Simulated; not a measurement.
# Phonons of YZn (Fm-3m) against volume, part 2 of 2

Wanted: mode Grüneisen parameters of YZn (Fm-3m).

DFT PBEsol, scalar-relativistic, plane waves, PAW; PAW set soft_1.

So far, highest frequency on the path or at a solved wavevector (cm⁻¹): step 2 (response at finite wavevector) 175.

**4. Phonons at the other volume, volume ratio 0.97**

The phonons are repeated at this volume on the same k and q meshes.

File input.yaml:

```yaml
crystal:
  lattice:
    - [0.0, 2.885467743, 2.885467743]
    - [2.885467743, 0.0, 2.885467743]
    - [2.885467743, 2.885467743, 0.0]
  atoms:
    - { symbol: "Y", position: [0.0, 0.0, 0.0] }
    - { symbol: Zn, position: [0.5, 0.5, 0.5] }
kpoints:
  mp_grid: { grid: [12, 12, 12] }
hamiltonian:
  xc: pbesol
  pseudopotentials: { kind: paw, paw: { folder: soft_1 }, xc_functional: pbe }
scf:
  occupations: { method: methfessel_paxton, width: 0.2 }
output:
  eigenvalues: true
phonons:
  method: dfpt
  qmesh: [4, 4, 4]
  temperatures: { t_max: 1000, t_step: 50 }
  qpath:
    path:
      - [[0.0, 0.0, 0.0], [0.5, 0.0, 0.5], [0.625, 0.25, 0.625]]
      - [[0.375, 0.375, 0.75], [0.0, 0.0, 0.0], [0.5, 0.5, 0.5], [0.5, 0.25, 0.75], [0.5, 0.0, 0.5]]
    npoints: 10
```

Command:

```console
> dft run input.yaml --threads 4 --pin off --max-ram 10240MiB --backend cpu --events-out ev --progress --plain --runs-dir out
```

Numbers of over 12 decimals in the logs are rounded to 6 here.

Output:

```text
[...]
Crystal: 2 atoms, lattice volume = 48.048 Å³
Basis set: ecut = 420 eV, 941 PW (Γ), exchange–correlation on 60×60×60 points (8 copies of the dense FFT grid, shifted against one another)
Bands: 16, of which v1, the nominal top of the filled ones, is band 12 counted from 1 (11 counted from 0)
Symmetry: 48 space group operations
k-points: 72 of 1728
[...]
SCF iter   1: F=—  HF=-7076.838297 eV  |F-HF|=—  |Δ(HF+E_count)|=         —  Δρ=9.17e-2  dr2=3.08e0  ethr=3.10e-3  ⟨swp⟩=4.9  Hψ=5987  notcnv=0
[...]
SCF iter  10: F=-7076.094447 eV  HF=-7076.094447 eV  |F-HF|=1.82e-12  |Δ(HF+E_count)|=  1.02e-10  S|Δr|=    0.00e0  Δρ=1.43e-7  dr2=5.59e-12  ethr=1.00e-12  ⟨swp⟩=4.6  Hψ=6004  notcnv=0
SCF 1 converged in 10 iterations: F = -7076.094447 eV  dr2 = 5.59e-12
[...]
NSCF: frozen V_eff on 72 k-points
[...]
SCF converged after 10 iterations
[...]
Free energy (F): -7076.094447 eV
[...]
Internal energy: -7076.094465 eV  (E = F + TS)
E sigma→0 (E₀):  -7076.094451 eV
Entropy (-TS):   0.000019 eV (0.009 meV/atom)
Fermi energy:    9.405207 eV
[...]
--- Band table (eV; the first three rows and the last of 72) ---
  k-point 0: bands = [... 8 lower, 2.1863, 2.7098, 11.1553, 11.1553, 11.1553, 12.2949, 12.2949, 14.6520]
  k-point 1: bands = [... 8 lower, 2.1923, 2.8259, 10.8996, 11.1552, 11.1552, 12.0117, 12.0117, 14.4056]
  k-point 2: bands = [... 8 lower, 2.2090, 3.1670, 10.2264, 10.8997, 10.8997, 11.8321, 11.8321, 13.9668]
  k-point 71: bands = [... 8 lower, 2.3200, 5.5739, 8.7964, 8.7964, 9.3944, 13.3972, 13.3972, 13.7136]
[...]
ASR residual: 1.017e-5 → 0.000e0 eV/Å²; symmetrization residual: 5.370e-6 eV/Å²
  ASR residual per site (eV/Å²): 5.55e-6 1.02e-5
  Γ frequencies (cm⁻¹): 0.00 0.00 0.00 162.91 162.91 162.91
--- Phonons (arbitrary-q DFPT): 8 irreducible q on the 4×4×4 mesh ---
[...]
interpolated dispersion: 62 rows × 6 modes
[...]
```

The job ended after 5.8 min (4 threads of Arm Neoverse V1, shared host; peak memory 3.2 GiB).

This step gave:

```
sum-rule residual before enforcement                    : 1.02e-5 eV/Å²
lowest frequency on the path                            : -75.54 cm⁻¹
highest frequency on the path or at a solved wavevector : 185.2 cm⁻¹
highest optical mode at the zone centre (no LO-TO term) : 162.9 cm⁻¹
lowest optical zone-centre mode                         : 162.9 cm⁻¹
lowest mode on the q mesh (acoustic modes at Γ apart)   : -75.45 cm⁻¹
```

Frequencies (cm⁻¹) solved at each irreducible wavevector; negative means imaginary. Frequencies by wavevector, by row:

```
q in reciprocal lattice units  star  mode 1  mode 2  mode 3  mode 4  mode 5  mode 6
                        0 0 0     1       0       0       0   162.9   162.9   162.9
                     0 0 0.25     8    70.6    70.6    74.1   151.4   151.4   155.8
                     0 0 -0.5     4   111.9   111.9   116.4   128.5   130.8   130.8
                  0 0.25 0.25     6   -44.3   -44.3   109.1     140   167.7   167.7
                  0 0.25 -0.5    24    21.8    34.2    40.9   162.4     164   172.1
                 0 0.25 -0.25    12     -65   104.3   117.3   136.4   139.8   175.6
                  0 -0.5 -0.5     3   -69.4   -69.4   -67.3   176.6   176.6   185.2
              0.25 -0.5 -0.25     6   -75.5   -75.5     109     129   176.8   176.8
```

The highest optical mode at the zone centre (no LO-TO term) is 162.9 cm⁻¹, +7.3 cm⁻¹ against the base run.

**5. Relaxing at another volume, volume ratio 1.03**

The volume is scaled by 1.03 and held; symmetry leaves nothing to relax, so this is a single point. The modes can then be followed against volume.

input.yaml, the sections that differ from step 4:

```yaml
crystal:
  lattice:
    - [0.0, 2.9437757301, 2.9437757301]
    - [2.9437757301, 0.0, 2.9437757301]
    - [2.9437757301, 2.9437757301, 0.0]
  atoms:
    - { symbol: "Y", position: [0.0, 0.0, 0.0] }
    - { symbol: Zn, position: [0.5, 0.5, 0.5] }
output:
  forces: true
  stress: true
  eigenvalues: true
# kpoints, hamiltonian, scf: as in step 4
# phonons: removed
```

Output:

```text
[...]
Crystal: 2 atoms, lattice volume = 51.020 Å³
Basis set: ecut = 420 eV, 965 PW (Γ), exchange–correlation on 60×60×60 points (8 copies of the dense FFT grid, shifted against one another)
Bands: 16, of which v1, the nominal top of the filled ones, is band 12 counted from 1 (11 counted from 0)
Symmetry: 48 space group operations
[...]
k-points: 72 of 1728
[...]
--- Band table (eV; the first three rows and the last of 72) ---
  k-point 0: bands = [... 8 lower, 1.6042, 2.2109, 10.3925, 10.3925, 10.3925, 11.4260, 11.4260, 13.7356]
  k-point 1: bands = [... 8 lower, 1.6093, 2.3197, 10.1542, 10.3924, 10.3924, 11.1702, 11.1702, 13.4676]
  k-point 2: bands = [... 8 lower, 1.6233, 2.6399, 9.5127, 10.1488, 10.1488, 11.0146, 11.0146, 13.0107]
  k-point 71: bands = [... 8 lower, 1.7181, 4.9592, 8.1200, 8.1200, 8.6831, 12.4747, 12.4747, 12.7550]
[key lines of the parts left out:]
SCF converged after 9 iterations
Free energy (F): -7076.095099 eV
Fermi energy:    8.735961 eV
P = ⅓ Tr σ = -1.6208 GPa (-16.208 kbar)
```

It took 1.1 s on 4 threads; peak memory 0.38 GiB.

This step gave:

```
pressure        : -1.621 GPa
volume per atom : 25.51 Å³
```

The run ends at a pressure of -1.62 GPa.

**6. Phonons at the other volume, volume ratio 1.03**

The phonons are repeated at this volume on the same k and q meshes.

input.yaml, as its differences from that of step 5:

```diff
@@ -16,4 +16,11 @@
 output:
-  forces: true
-  stress: true
   eigenvalues: true
+phonons:
+  method: dfpt
+  qmesh: [4, 4, 4]
+  temperatures: { t_max: 1000, t_step: 50 }
+  qpath:
+    path:
+      - [[0.0, 0.0, 0.0], [0.5, 0.0, 0.5], [0.625, 0.25, 0.625]]
+      - [[0.375, 0.375, 0.75], [0.0, 0.0, 0.0], [0.5, 0.5, 0.5], [0.5, 0.25, 0.75], [0.5, 0.0, 0.5]]
+    npoints: 10
```

Output:

```text
[...]
Crystal: 2 atoms, lattice volume = 51.020 Å³
Basis set: ecut = 420 eV, 965 PW (Γ), exchange–correlation on 60×60×60 points (8 copies of the dense FFT grid, shifted against one another)
Bands: 16, of which v1, the nominal top of the filled ones, is band 12 counted from 1 (11 counted from 0)
Symmetry: 48 space group operations
k-points: 72 of 1728
[...]
k-point 71: bands = [... 8 lower, 1.7181, 4.9592, 8.1200, 8.1200, 8.6831, 12.4747, 12.4747, 12.7550]
[...]
ASR residual: 2.475e-5 → 0.000e0 eV/Å²; symmetrization residual: 5.849e-6 eV/Å²
  ASR residual per site (eV/Å²): 1.53e-5 2.48e-5
  Γ frequencies (cm⁻¹): 0.00 0.00 0.00 148.55 148.55 148.55
--- Phonons (arbitrary-q DFPT): 8 irreducible q on the 4×4×4 mesh ---
[...]
interpolated dispersion: 62 rows × 6 modes
[...]
[key lines of the parts left out:]
SCF converged after 11 iterations
Free energy (F): -7076.095099 eV
Fermi energy:    8.735962 eV
```

Wall time 5.9 min (4 threads); peak memory 3.4 GiB; 23 min of CPU time.

Numbers from this step:

| Quantity | Value |
| --- | --- |
| sum-rule residual before enforcement | 2.48e-5 eV/Å² |
| lowest frequency on the path | -65.85 cm⁻¹ |
| highest frequency on the path or at a solved wavevector | 165.3 cm⁻¹ |
| highest optical mode at the zone centre (no LO-TO term) | 148.6 cm⁻¹ |
| lowest optical zone-centre mode | 148.6 cm⁻¹ |
| lowest mode on the q mesh (acoustic modes at Γ apart) | -65.85 cm⁻¹ |

The highest optical mode at the zone centre (no LO-TO term) is 148.6 cm⁻¹, -7.0 cm⁻¹ against the base run.

**7. Grüneisen parameters**

The Grüneisen parameter of a mode is minus the logarithmic change of its frequency with volume, −d ln ω / d ln V; weighted by heat capacity it gives the expansion.

Numbers from this step:

- bulk modulus: 58.1 GPa

The phonon branches at the labelled points (cm⁻¹):

```
    point  branch 1  branch 2  branch 3  branch 4  branch 5  branch 6
        Γ         0         0         0       156       156       156
  halfway       -41       -41       105       133       159       159
        X       -64       -64       -62       167       167       175
  halfway       -64       -54       -53       164       164       174
        U       -67        18        33       156       157       171
jump to K       -67        18        33       156       157       171
  halfway       -48       101       104       128       137       162
        Γ         0         0         0       156       156       156
  halfway        68        68        71       145       145       148
        L       107       107       112       120       126       126
  halfway        26        26       107       126       158       161
        W       -70       -70       105       123       167       167
  halfway       -68       -66        31       155       166       172
        X       -64       -64       -62       167       167       175
```

The same for volume x 0.97:

```
point  branch 1  branch 2  branch 3  branch 4  branch 5  branch 6
    Γ         0         0         0       163       163       163
    X       -69       -69       -67       177       177       185
    U       -72        -6        32       164       165       181
    K       -72        -6        32       164       165       181
    Γ         0         0         0       163       163       163
    L       112       112       116       128       131       131
    W       -75       -75       109       129       177       177
    X       -69       -69       -67       177       177       185
```

The same for volume x 1.03:

```
point  branch 1  branch 2  branch 3  branch 4  branch 5  branch 6
    Γ         0         0         0       148       148       148
    X       -59       -59       -58       158       158       165
    U       -63        24        34       148       149       162
    K       -63        24        34       148       149       162
    Γ         0         0         0       148       148       148
    L       103       103       108       112       121       121
    W       -66       -66       100       118       158       158
    X       -59       -59       -58       158       158       165
```

The first set of phonon branches as a text plot (rows in cm⁻¹):

```
    180 |            **                                        **
    169 |        ***************                       **********
    158 |*********      ***     ***********          ***      *
    147 |  *    *          **    ****     ****      **      **
    136 |   *  *             ** **           ***  **
    125 |    **                **               ************
    115 |                      *                 **
    104 |    ***             ****              *************
     93 |                   ***  *            **   *
     82 |   *   *           *    *           *     *
     71 |                  *      **        *       *       *
     60 |  *               *      **       *
     49 |        *                  *     *          *       *
     39 |                 *         *     *
     28 | *                          *   *            *
     17 |                 *          *  *
      6 |                *
     -5 |**                          ***
    -16 |  *                        *
    -27 |   *     **     *        **                          *
    -37 |    ***        *        *                     *
    -48 |       *      **       *                       *
    -59 |        *******     ***                               **
    -70 |               *****                            *******
         Γ           X  U|K            Γ         L        W     X
```

**8. What came out**

| Property | Result |
| --- | --- |
| bulk modulus | 58.1 GPa |

**Reading.** No expansion is given, because modes are imaginary at one volume or more. The highest optical mode at Γ goes from 163 to 149 cm⁻¹ as the cell grows, a Grüneisen parameter of 1.54. Branches are matched by rank, so values near crossings are rough. With no gap, or one that is small against the smearing, the frequencies hang on the k mesh and the smearing, most of all near Kohn anomalies. The phonon runs are without spin polarisation, although the cell has an odd electron count. The PAW files were made for PBE and serve the other functionals too.

[Logs are printed without paths, hosts, clocks, repeated set-up lines and the standing remarks that a program may print on its own settings, such as how far it seeks lower states.]

[Hosts, paths, dates, database ids (printed as entryN), source tags and the programs' standing remarks are cut or masked in the printed files.]
